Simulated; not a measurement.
**Charge state 0 of V_Zn in ZnO (P6_3mc)**

Wanted: the geometry of V_Zn at charge 0 in ZnO (P6_3mc), and the states that it brings. We take a cell of 72 host atoms with 1 Zn taken out.

Calculated with an electronic-structure code; plane-wave PAW DFT, r2SCAN; relaxation and single points of a defect supercell.

**1. The structure**

The cell holds 71 atoms: 35 Zn and 36 O. Its edges and angles: a = 9.705 Å, b = 9.705 Å, c = 10.424 Å, α = 90.0°, β = 90.0°, γ = 120.0°. It derives from ZnO (space group P6_3mc). Nearest the centre at fractional (0.444, 0.556, 0.500): O11 at 1.97 Å, O42 at 1.97 Å, O35 at 1.97 Å, O39 at 1.98 Å, Zn13 at 3.21 Å, Zn44 at 3.21 Å, Zn37 at 3.21 Å, Zn9 at 3.21 Å.

Coordinates:

```xyz
71
Lattice="9.7047 0.0000 0.0000 -4.8523 8.4045 0.0000 0.0000 0.0000 10.4244" Properties=species:S:1:pos:R:3 pbc="T T T"
Zn    1.6174    0.9338    2.6083
Zn    0.0000    1.8677    0.0022
O     1.6174    0.9338    4.5862
O     0.0000    1.8677    1.9801
Zn    1.6174    0.9338    7.8205
Zn    0.0000    1.8677    5.2144
O     1.6174    0.9338    9.7984
O     0.0000    1.8677    7.1923
Zn    0.0000    3.7353    2.6083
Zn   -1.6174    4.6692    0.0022
O     0.0000    3.7353    4.5862
O    -1.6174    4.6692    1.9801
Zn    0.0000    3.7353    7.8205
Zn   -1.6174    4.6692    5.2144
O     0.0000    3.7353    9.7984
O    -1.6174    4.6692    7.1923
Zn   -1.6174    6.5368    2.6083
Zn   -3.2349    7.4707    0.0022
O    -1.6174    6.5368    4.5862
O    -3.2349    7.4707    1.9801
Zn   -1.6174    6.5368    7.8205
Zn   -3.2349    7.4707    5.2144
O    -1.6174    6.5368    9.7984
O    -3.2349    7.4707    7.1923
Zn    4.8523    0.9338    2.6083
Zn    3.2349    1.8677    0.0022
O     4.8523    0.9338    4.5862
O     3.2349    1.8677    1.9801
Zn    4.8523    0.9338    7.8205
Zn    3.2349    1.8677    5.2144
O     4.8523    0.9338    9.7984
O     3.2349    1.8677    7.1923
Zn    3.2349    3.7353    2.6083
Zn    1.6174    4.6692    0.0022
O     3.2349    3.7353    4.5862
O     1.6174    4.6692    1.9801
Zn    3.2349    3.7353    7.8205
O     3.2349    3.7353    9.7984
O     1.6174    4.6692    7.1923
Zn    1.6174    6.5368    2.6083
Zn    0.0000    7.4707    0.0022
O     1.6174    6.5368    4.5862
O     0.0000    7.4707    1.9801
Zn    1.6174    6.5368    7.8205
Zn    0.0000    7.4707    5.2144
O     1.6174    6.5368    9.7984
O     0.0000    7.4707    7.1923
Zn    8.0872    0.9338    2.6083
Zn    6.4698    1.8677    0.0022
O     8.0872    0.9338    4.5862
O     6.4698    1.8677    1.9801
Zn    8.0872    0.9338    7.8205
Zn    6.4698    1.8677    5.2144
O     8.0872    0.9338    9.7984
O     6.4698    1.8677    7.1923
Zn    6.4698    3.7353    2.6083
Zn    4.8523    4.6692    0.0022
O     6.4698    3.7353    4.5862
O     4.8523    4.6692    1.9801
Zn    6.4698    3.7353    7.8205
Zn    4.8523    4.6692    5.2144
O     6.4698    3.7353    9.7984
O     4.8523    4.6692    7.1923
Zn    4.8523    6.5368    2.6083
Zn    3.2349    7.4707    0.0022
O     4.8523    6.5368    4.5862
O     3.2349    7.4707    1.9801
Zn    4.8523    6.5368    7.8205
Zn    3.2349    7.4707    5.2144
O     4.8523    6.5368    9.7984
O     3.2349    7.4707    7.1923
```

The host's dielectric constants go in as inputs: (5.30, 5.30, 5.34) for the electrons alone, (10.07, 10.07, 10.93) with the ions, from a response run on this crystal (DFPT, PBEsol) at that run's own cell.

The cell's shortest repeat is 9.7 Å.

The total moment is held at 2 μB.

**2. Geometry, r2SCAN**

Random displacements of about 0.05 Å break the site symmetry at the start, so that the relaxation can reach a distorted minimum if there is one. Forces are taken at one point at (¼, ¼, ¼). The moment is locked at 2 μB to get this spin state; other moments, where tried, are runs of their own.

File q0_M2.relax/input.yaml:

```yaml
crystal:
  lattice:
    - [3.23489549, 0.0, 0.0]
    - [-1.61744775, 2.80150168, 0.0]
    - [0.0, 0.0, 5.2122085]
  atoms:
    - { symbol: Zn, position: [0.66666667, 0.33333333, 0.50041752] }
    - { symbol: Zn, position: [0.33333333, 0.66666667, 0.00041752] }
    - { symbol: O, position: [0.66666667, 0.33333333, 0.87989248] }
    - { symbol: O, position: [0.33333333, 0.66666667, 0.37989248] }
  supercell: [3, 3, 2]
  defects: [{ vacancy: 37 }]
basis:
  ecutwfc: 500
  xc_grid: 2
hamiltonian:
  xc: r2scan
  pseudopotentials: { kind: paw, paw: { folder: soft_1 } }
kpoints:
  mp_grid: { grid: [1, 1, 1], shift: [0.25, 0.25, 0.25] }
magnetization:
  spin_polarized: true
  initial_magnetization: 2
  spin_locking: { lock_magnetization: hard }
scf:
  occupations: { method: fixed }
  max_iter: 60
output:
  forces: true
  charged_corrections: { epsilon: [5.3, 5.3, 5.34], static_epsilon: [10.07, 10.07, 10.93] }
relax:
  f_tol: 0.02
  max_steps: 80
  random_displacement: { amplitude: 0.05, seed: 975 }
checkpoint:
  write: "../q0_M2.relax.run"
  compress: false
  write_wavefunctions: true
  write_every: 100000
```

The run is started by

```console
> dft run input.yaml --threads 4 --pin off --max-ram 15073MiB --backend cpu --events-out ev --progress --plain --runs-dir out
```

Numbers of over 12 decimals in the logs are rounded to 6 here.

The log of the run:

```text
[... repeated set-up lines and file paths are left out, and long positions are rounded to six places ...]
Warning: This run holds its total moment fixed (magnetization.spin_locking.lock_magnetization: hard) and mixes its density by anderson or broyden (scf.mixing.algorithm, typed or taken by auto). [...]
Engine: dft, aarch64-unknown-linux-gnu
Pseudopotentials: kind: paw
Pseudopotential: Zn, paw, valence charge 12, recommended cutoff 500 eV (meta_gga), soft_1/Zn.paw
Pseudopotential: O, paw, valence charge 6, recommended cutoff 500 eV (meta_gga), soft_1/O.paw
Functional definition: r2SCAN
  parameter k0 = 0.174
  parameter k1 = 0.065
  parameter a1 = 4.9479
  exchange = r2scan_x(k0 = k0, k1 = k1, a1 = a1)
  correlation = r2scan_c
Crystal: 71 atoms, lattice volume = 850.248 Å³
Basis set: ecut = 500 eV, 21561 PW (Γ), exchange–correlation on 144×144×160 points (8 copies of the dense FFT grid, shifted against one another)
Bands: 390, of which v1, the nominal top of the filled ones, is band 318 counted from 1 (317 counted from 0)
Symmetry: 1 space group operations
k-points: 1
Non-local potential: Zn, projectors of the file, l = 0: 2, l = 1: 2, l = 2: 3, l = 3: 1
Non-local potential: O, projectors of the file, l = 0: 2, l = 1: 2, l = 2: 1
PAW form: soft (Blöchl's): semilocal exchange-correlation on the pseudo side does not see the compensation charge
PAW frozen core: Zn, regenerated for the run's functional (the file was generated under x = pbe(κ = 0.804, μ = 0.219515), c = pbe(β = 0.066725))
PAW frozen core: O, regenerated for the run's functional (the file was generated under x = pbe(κ = 0.804, μ = 0.219515), c = pbe(β = 0.066725))
PAW one-centre angular grid: Zn, 590 points (default); XC on 160 Gauss nodes
PAW one-centre angular grid: O, 302 points (default); XC on 160 Gauss nodes
Initial density: superposition of atomic densities (chi_scale 0.1, normalization cell, long waves kept (reshape's long-wave potential 0.38 eV rms))
Starting moments: Σ|m| = 2 μB on 71 of 71 sites
Initial wavefunctions: pseudopotential atomic-orbital guess
Functional: x = r2scan, c = r2scan; τ floored in thin density (d = 2e-4 eV/Å³)
SCF iter   1: F=—  HF=-136902.749253 eV  |F-HF|=—  |Δ(HF+E_count)|=         —  Δρ=6.70e-2 (↑5.99e-2 ↓6.70e-2)  dr2=7.34e1  dr2_τ=4.29e-1  dr2_m=8.58e-1  M=2.000 μB ∫|m|=2.166 μB  β_m=1.20  ethr=3.10e-3  ⟨swp⟩=4.0  Hψ=2850  notcnv=0  defer=136
preconditioner: auto → Resta (q_TF=auto, 2.599 Å⁻¹)  ε∞=5.7  [insulator: Δε(μ)=0.139 eV  Ē_g=14.738 eV  n_scr=242 (ndim 8)  ℏωp=32.1 eV  f_vac=0.008  ε∞_Penn≈5.7]
spin=Collinear: Resta preconditioning applied to the charge; magnetization (m = ρ↑ − ρ↓) channel mixes plain (no charge-response kernel on spin).
SCF iter   2: F=—  HF=-136887.224591 eV  |F-HF|=—  |Δ(HF+E_count)|=    1.55e1  Δρ=3.35e-2 (↑3.35e-2 ↓3.26e-2)  dr2=2.33e1  dr2_τ=9.73e-2  dr2_m=2.54e-2  M=2.000 μB ∫|m|=2.346 μB  β_m=1.20  ethr=3.10e-3  ⟨swp⟩=2.0  Hψ=1432  notcnv=0  defer=138  κ⁻¹=1.0e0(r=1)
SCF iter   3: F=—  HF=-136884.606200 eV  |F-HF|=—  |Δ(HF+E_count)|=    2.62e0  Δρ=1.30e-2 (↑9.73e-3 ↓1.30e-2)  dr2=3.47e0  dr2_τ=4.57e-2  dr2_m=1.94e-1  M=2.000 μB ∫|m|=2.407 μB  β_m=1.20  ethr=3.10e-3  ⟨swp⟩=2.0  Hψ=1216  notcnv=0  defer=138  κ⁻¹=6.0e-2(r=2)
SCF iter   4: F=—  HF=-136884.461036 eV  |F-HF|=—  |Δ(HF+E_count)|=   1.45e-1  Δρ=1.18e-2 (↑6.99e-3 ↓1.18e-2)  dr2=2.96e0  dr2_τ=2.49e-2  dr2_m=1.24e-1  M=2.000 μB ∫|m|=2.429 μB  β_m=1.20  ethr=5.45e-4  ⟨swp⟩=2.0  Hψ=1446  notcnv=0  defer=140  κ⁻¹=1.3e-2(r=3)
SCF iter   5: F=—  HF=-136884.398040 eV  |F-HF|=—  |Δ(HF+E_count)|=   6.30e-2  Δρ=5.95e-3 (↑5.85e-3 ↓5.95e-3)  dr2=1.08e0  dr2_τ=1.12e-2  dr2_m=1.75e-2  M=2.000 μB ∫|m|=2.416 μB  β_m=1.20  ethr=4.66e-4  ⟨swp⟩=2.0  Hψ=1220  notcnv=0  defer=140  κ⁻¹=1.2e-2(r=4)
SCF iter   6: F=—  HF=-136884.583990 eV  |F-HF|=—  |Δ(HF+E_count)|=   1.86e-1  Δρ=9.98e-3 (↑3.60e-3 ↓9.98e-3)  dr2=1.24e0  dr2_τ=2.48e-2  dr2_m=1.77e-1  M=2.000 μB ∫|m|=2.425 μB  β_m=1.20  ethr=1.70e-4  ⟨swp⟩=2.0  Hψ=1223  notcnv=0  defer=140  κ⁻¹=5.6e-3(r=5)
SCF iter   7: F=—  HF=-136884.667971 eV  |F-HF|=—  |Δ(HF+E_count)|=   8.40e-2  Δρ=6.07e-3 (↑3.08e-3 ↓6.07e-3)  dr2=4.71e-1  dr2_τ=8.25e-3  dr2_m=5.45e-2  M=2.000 μB ∫|m|=2.417 μB  β_m=1.20  ethr=1.70e-4  ⟨swp⟩=2.0  Hψ=1226  notcnv=0  defer=140  κ⁻¹=2.1e-3(r=6)
SCF iter   8: F=—  HF=-136884.737966 eV  |F-HF|=—  |Δ(HF+E_count)|=   7.00e-2  Δρ=3.48e-3 (↑2.20e-3 ↓3.48e-3)  dr2=1.52e-1  dr2_τ=2.69e-3  dr2_m=1.46e-2  M=2.000 μB ∫|m|=2.423 μB  β_m=1.20  ethr=7.41e-5  ⟨swp⟩=2.0  Hψ=1232  notcnv=0  defer=140  κ⁻¹=1.4e-3(r=7)
SCF iter   9: F=—  HF=-136884.772948 eV  |F-HF|=—  |Δ(HF+E_count)|=   3.50e-2  Δρ=4.07e-3 (↑1.59e-3 ↓4.07e-3)  dr2=2.18e-1  dr2_τ=3.28e-3  dr2_m=2.58e-2  M=2.000 μB ∫|m|=2.428 μB  β_m=1.20  ethr=2.38e-5  ⟨swp⟩=2.0  Hψ=1331  notcnv=0  defer=140  κ⁻¹=3.2e-4(r=8)
SCF iter  10: F=—  HF=-136884.773002 eV  |F-HF|=—  |Δ(HF+E_count)|=   5.46e-5  Δρ=2.86e-3 (↑1.08e-3 ↓2.86e-3)  dr2=1.03e-1  dr2_τ=1.83e-3  dr2_m=1.34e-2  M=2.000 μB ∫|m|=2.428 μB  β_m=1.20  ethr=2.38e-5  ⟨swp⟩=2.0  Hψ=1050  notcnv=0  defer=140  κ⁻¹=5.2e-4(r=8)
SCF iter  11: F=—  HF=-136884.769634 eV  |F-HF|=—  |Δ(HF+E_count)|=   3.37e-3  Δρ=2.40e-3 (↑5.84e-4 ↓2.40e-3)  dr2=6.89e-2  dr2_τ=1.27e-3  dr2_m=1.04e-2  M=2.000 μB ∫|m|=2.428 μB  β_m=1.20  ethr=1.62e-5  ⟨swp⟩=2.0  Hψ=1222  notcnv=0  defer=140  κ⁻¹=1.4e-3(r=8)
SCF iter  12: F=—  HF=-136884.765535 eV  |F-HF|=—  |Δ(HF+E_count)|=   4.10e-3  Δρ=1.00e-3 (↑3.37e-4 ↓1.00e-3)  dr2=1.27e-2  dr2_τ=2.46e-4  dr2_m=1.64e-3  M=2.000 μB ∫|m|=2.428 μB  β_m=1.20  ethr=1.08e-5  ⟨swp⟩=2.0  Hψ=1227  notcnv=0  defer=140  κ⁻¹=2.6e-4(r=8)
SCF iter  13: F=—  HF=-136884.765191 eV  |F-HF|=—  |Δ(HF+E_count)|=   3.44e-4  Δρ=6.27e-4 (↑2.41e-4 ↓6.27e-4)  dr2=5.21e-3  dr2_τ=8.26e-5  dr2_m=5.98e-4  M=2.000 μB ∫|m|=2.429 μB  β_m=1.20  ethr=1.99e-6  ⟨swp⟩=2.0  Hψ=1235  notcnv=0  defer=137  κ⁻¹=3.0e-4(r=8)
SCF iter  14: F=—  HF=-136884.766813 eV  |F-HF|=—  |Δ(HF+E_count)|=   1.62e-3  Δρ=2.42e-4 (↑1.92e-4 ↓2.42e-4)  dr2=6.83e-4  dr2_τ=8.86e-6  dr2_m=3.97e-5  M=2.000 μB ∫|m|=2.428 μB  β_m=1.20  ethr=8.20e-7  ⟨swp⟩=2.0  Hψ=1274  notcnv=0  defer=130  κ⁻¹=2.0e-4(r=8)
SCF iter  15: F=—  HF=-136884.767986 eV  |F-HF|=—  |Δ(HF+E_count)|=   1.17e-3  Δρ=1.47e-4 (↑1.35e-4 ↓1.47e-4)  dr2=2.79e-4  dr2_τ=2.89e-6  dr2_m=5.56e-6  M=2.000 μB ∫|m|=2.428 μB  β_m=1.20  ethr=1.07e-7  ⟨swp⟩=2.0  Hψ=1221  notcnv=0  defer=130  κ⁻¹=5.1e-5(r=8)
SCF iter  16: F=—  HF=-136884.768584 eV  |F-HF|=—  |Δ(HF+E_count)|=   5.99e-4  Δρ=6.60e-5 (↑5.44e-5 ↓6.60e-5)  dr2=6.77e-5  dr2_τ=1.09e-6  dr2_m=4.54e-6  M=2.000 μB ∫|m|=2.429 μB  β_m=1.20  ethr=4.39e-8  ⟨swp⟩=2.0  Hψ=1230  notcnv=0  defer=140  κ⁻¹=6.5e-5(r=8)
SCF iter  17: F=—  HF=-136884.768633 eV  |F-HF|=—  |Δ(HF+E_count)|=   4.86e-5  Δρ=3.44e-5 (↑2.42e-5 ↓3.44e-5)  dr2=2.01e-5  dr2_τ=2.44e-7  dr2_m=1.00e-6  M=2.000 μB ∫|m|=2.428 μB  β_m=1.20  ethr=1.06e-8  ⟨swp⟩=2.0  Hψ=1230  notcnv=0  defer=140  κ⁻¹=2.0e-5(r=8)
SCF iter  18: F=-136884.768643 eV  HF=-136884.768635 eV  |F-HF|=7.40e-6  |Δ(HF+E_count)|=   2.35e-6  Δρ=1.74e-5 (↑1.74e-5 ↓1.69e-5)  dr2=5.03e-6  dr2_τ=7.99e-8  dr2_m=1.35e-7  M=2.000 μB ∫|m|=2.428 μB  ethr=1.57e-9  ⟨swp⟩=3.0  Hψ=2059  notcnv=0
SCF 1 converged in 18 iterations: F = -136884.768643 eV  dr2 = 5.03e-6
  greatest PAW one-centre occupation: 0.988 electrons in one spin orbital (limit 2), on the Zn atom at site 60 (counted from 0), in its partial waves of l = 2
relax step   1: F+E_penalty+E_count = -136884.76864255 eV  Δ(F+E_penalty+E_count) = +0.000e0 eV  max|allowed force component| = 1.430e0 eV/Å  Δτ_max = 0.0000 Å  (18 SCF iters, dr2 threshold 1.00e-5 eV, accepted)
[... the SCF cycles and remarks between the steps are left out from here to the last step ...]
relax step   2: F+E_penalty+E_count = -136885.66669337 eV  Δ(F+E_penalty+E_count) = -8.981e-1 eV  max|allowed force component| = 9.311e-1 eV/Å  Δτ_max = 0.0988 Å  (14 SCF iters, dr2 threshold 1.00e-4 eV, accepted)
relax step   3: F+E_penalty+E_count = -136886.24771498 eV  Δ(F+E_penalty+E_count) = -5.810e-1 eV  max|allowed force component| = 9.154e-2 eV/Å  Δτ_max = 0.1229 Å  (13 SCF iters, dr2 threshold 5.42e-5 eV, accepted)
relax step   4: F+E_penalty+E_count = -136886.25510628 eV  Δ(F+E_penalty+E_count) = -7.391e-3 eV  max|allowed force component| = 1.745e-2 eV/Å  Δτ_max = 0.0208 Å  (13 SCF iters, dr2 threshold 5.24e-7 eV, accepted)
iter 1 solved again at ethr=2.50e-11 eV; its pass at ethr=3.10e-3 eV (dr2=1.59e-7 eV) is discarded
SCF iter   1: F=—  HF=-136886.255106 eV  |F-HF|=—  |Δ(HF+E_count)|=         —  Δρ=3.25e-6 (↑2.42e-6 ↓3.25e-6)  dr2=1.59e-7  dr2_τ=1.96e-9  dr2_m=6.88e-9  M=2.000 μB ∫|m|=2.432 μB  β_m=1.20  ethr=2.50e-11  ⟨swp⟩=1.0  Hψ=1976  notcnv=0  defer=130
SCF iter   2: F=-136886.255106 eV  HF=-136886.255106 eV  |F-HF|=7.41e-8  |Δ(HF+E_count)|=   8.25e-8  Δρ=1.98e-6 (↑1.95e-6 ↓1.98e-6)  dr2=8.56e-8  dr2_τ=7.20e-10  dr2_m=2.49e-10  M=2.000 μB ∫|m|=2.432 μB  ethr=1.57e-11  ⟨swp⟩=2.0  Hψ=2264  notcnv=0
SCF 5 converged in 2 iterations: F = -136886.255106 eV  dr2 = 8.56e-8
relax step   5: F+E_penalty+E_count = -136886.25510632 eV  Δ(F+E_penalty+E_count) = -3.545e-8 eV  max|allowed force component| = 1.745e-2 eV/Å  Δτ_max = 0.0000 Å  (2 SCF iters, accepted)
NSCF: frozen V_eff on 1 k-points
the band table was solved once a step of the walk had ended and its energy, with any forces and stress, was formed, with the checks that follow a solve (3056 applications of the Hamiltonian). They found nothing against the state; [...]
iter 1 solved again at ethr=1.35e-11 eV; its pass at ethr=3.10e-3 eV (dr2=8.58e-8 eV) is discarded
SCF iter   1: F=—  HF=-136886.255106 eV  |F-HF|=—  |Δ(HF+E_count)|=         —  Δρ=1.98e-6 (↑1.95e-6 ↓1.98e-6)  dr2=8.55e-8  dr2_τ=7.20e-10  dr2_m=2.50e-10  M=2.000 μB ∫|m|=2.432 μB  β_m=1.20  ethr=1.35e-11  ⟨swp⟩=1.0  Hψ=2168  notcnv=0
SCF iter   2: F=-136886.255106 eV  HF=-136886.255106 eV  |F-HF|=4.39e-8  |Δ(HF+E_count)|=   4.74e-8  Δρ=1.49e-6 (↑1.47e-6 ↓1.49e-6)  dr2=4.71e-8  dr2_τ=5.06e-10  dr2_m=7.27e-10  M=2.000 μB ∫|m|=2.432 μB  ethr=1.34e-11  ⟨swp⟩=2.0  Hψ=1424  notcnv=0
SCF 6 converged in 2 iterations: F = -136886.255106 eV  dr2 = 4.71e-8
NSCF: frozen V_eff on 1 k-points
the band table was solved once a step of the walk had ended and its energy, with any forces and stress, was formed, with the checks that follow a solve (2221 applications of the Hamiltonian). They found nothing against the state; [...]
SCF converged after 2 iterations
Stability not checked: this state was not tested for a lower state beside it, because the mixer in use, unlike msr1, does not test its closes by its own steps (another_mixer; see scf.mixing.algorithm and scf.lower_state_search)
Magnetization: 2.0000 μB (319.0000 up, 317.0000 down)
Absolute magnetization: 2.4415 μB (∫|ρ↑−ρ↓|, with the PAW one-centre terms)
Spin contamination: 0.0110 ħ² per cell (⟨S²⟩ above its minimum at these occupations)
Per-site moments (μB) at R_I (Å): [(0.00329446, 0.811245), (0.00336794, 0.811448), (0.016178, 0.810296), [... 68 left out ...]
Free energy (F): -136886.255106 eV
Harris-Foulkes:  -136886.255106 eV  (|F-HF|=4.39e-8)
Internal energy: -136886.255106 eV  (E = F + TS)
E sigma→0 (E₀):  -136886.255106 eV
Fermi energy:    6.381836 (↑ 6.354711, ↓ 6.381836) eV
--- Per-component energies (eV) ---
  E_band       = 621.524973
  E_kinetic    = 11183.149622
  E_local      = -79810.851282  (includes V_loc(G=0)·N_el)
  E_nonlocal   = 30970.299971
  E_hartree    = 30197.944126
  E_xc         = -4972.947068
  E_vxc        = -5433.194109  (∫ρ·V_xc dr)
  E_paw        = -73075.023649  (= ΣΔE_a)
  E_vpaw       = -17005.460791  (= ΣTr[D̂ρ^β])
  E_aug_tail   = 0.011665  (compensation charges beyond the density's cutoff)
  E_vtau       = 321.686353  (kinetic-family band-sum trace: ∫τ·v_τ [+ j·A + Jᵃ·Aᵃ] dr)
  E_ewald      = -51371.297020
  E_core_change = -7.541471  (= ΣΔE_core)
  E_smearing   = -0.000000  (= −TS)
  E_closure    = -0.000000  (closes the sum)
  Σ components = -136886.255106   (vs F -136886.255106, Δ=0.00e0)
--- Forces (eV/Å), atoms counted from 1 ---
  atom   1  Zn    -0.00127918    -0.00156702     0.00791899
  atom   2  Zn     0.00912382    -0.00235238    -0.00438239
  [... 6 atoms left out ...]
  atom   9  Zn    -0.00188193     0.00018624     0.01524722
  [... 1 atom left out ...]
  atom  11  O      0.00246707     0.01308061     0.00433174
  [... 1 atom left out ...]
  atom  13  Zn     0.00750807     0.00069992    -0.01063596
  [... 19 atoms left out ...]
  atom  33  Zn    -0.00102244     0.00128308     0.01038142
  [... 1 atom left out ...]
  atom  35  O     -0.00299501     0.00346379    -0.00156639
  [... 1 atom left out ...]
  atom  37  Zn    -0.00541652     0.00161242    -0.00389686
  [... 1 atom left out ...]
  atom  39  O     -0.00383663     0.00069867    -0.00009394
  atom  40  Zn    -0.00294317    -0.01022657    -0.00035965
  [... 1 atom left out ...]
  atom  42  O      0.00844109     0.00807077    -0.00477180
  [... 1 atom left out ...]
  atom  44  Zn     0.00012849    -0.01157597    -0.00574743
  [... 27 atoms left out ...]
  max |Σ_I F_I| component: 2.64e-2 eV/Å
--- Band table (eV) ---
  k-point 0 ↑: bands = ["-12.4486", "-12.3445", "-12.3162", "-12.2589", [... 382 left out ...] "17.3672", "17.4997", "17.5172", "17.6339"]
  k-point 0 ↓: bands = ["-12.3901", "-12.2828", "-12.2487", "-12.2044", [... 382 left out ...] "17.3886", "17.5013", "17.5205", "17.6471"]
--- Relaxed structure (5 steps of the walk, 5 accepted, 0 SCFs on fresh bases) ---
  F+E_penalty+E_count = -136886.25510632 eV   max|allowed force component| = 1.745e-2 eV/Å
  atoms:
    - { symbol: Zn, position: [0.222379, 0.111170, 0.249384] }
    - { symbol: Zn, position: [0.110549, 0.222191, -0.000746] }
    [... 6 atoms left out ...]
    - { symbol: Zn, position: [0.224407, 0.445076, 0.251885] }
    [... 1 atom left out ...]
    - { symbol: O, position: [0.199051, 0.432596, 0.433742] }
    [... 1 atom left out ...]
    - { symbol: Zn, position: [0.223495, 0.444589, 0.745703] }
    [... 19 atoms left out ...]
    - { symbol: Zn, position: [0.554081, 0.444887, 0.251272] }
    [... 1 atom left out ...]
    - { symbol: O, position: [0.566552, 0.432988, 0.433663] }
    [... 1 atom left out ...]
    - { symbol: Zn, position: [0.555511, 0.445010, 0.746248] }
    [... 1 atom left out ...]
    - { symbol: O, position: [0.445085, 0.555816, 0.706033] }
    - { symbol: Zn, position: [0.553111, 0.772537, 0.252166] }
    [... 1 atom left out ...]
    - { symbol: O, position: [0.564453, 0.796480, 0.434399] }
    [... 1 atom left out ...]
    - { symbol: Zn, position: [0.555423, 0.776778, 0.747532] }
    [... 27 atoms left out ...]
```

It took 6.5 min on 4 threads of Arm Neoverse V2, shared host; peak memory 4.9 GiB; 26 min of CPU time.

Relaxation path:

| step | energy less that of the first step (eV) | largest force component (eV/Å) |
| --- | --- | --- |
| 1 | 0.0000 | 1.4303 |
| 2 | -0.8981 | 0.9311 |
| 3 | -1.4791 | 0.0915 |
| 4 | -1.4865 | 0.0175 |
| 5 | -1.4865 | 0.0175 |

The atoms that moved most (Å, from the sites as typed, ahead of the random displacement, the mean shift of all atoms taken out):

```csv
atom,dx,dy,dz,length
O11,-0.168,-0.096,-0.060,0.203
O35,0.161,-0.092,-0.061,0.196
O39,0.004,0.006,0.173,0.173
O42,-0.005,0.161,-0.053,0.170
Zn40,0.001,-0.040,0.025,0.047
Zn34,-0.006,0.000,-0.047,0.047
Zn13,0.011,0.005,-0.042,0.044
O36,0.003,-0.013,-0.040,0.042
```

The largest force component ends at 0.0175 eV/Å, within the tolerance of 0.02 eV/Å. The energy fell by 1.49 eV, counted from the randomly displaced start.

The atoms nearest to the centre after the run:

```csv
atom,distance (Å)
O42,2.138
O39,2.146
O35,2.170
O11,2.176
Zn13,3.162
Zn40,3.164
Zn37,3.170
Zn44,3.179
Zn9,3.181
Zn33,3.188
Zn45,3.205
Zn69,3.206
Zn14,3.207
Zn61,3.214
Zn30,3.219
Zn6,3.221
```

(Part 1 of 2 ends here.)

[Logs are printed without paths, hosts, clocks, repeated set-up lines and the standing remarks that a program may print on its own settings, such as how far it seeks lower states.]

[Hosts, paths, dates, database ids (printed as entryN), source tags and the programs' standing remarks are cut or masked in the printed files.]

[A defect's name tells the site on which it was built; relaxed atoms can leave that site.]

[For some hosts the program warned that the k-mesh of the response run may be too coarse for force constants and the static dielectric constant; such warnings are not shown here.]
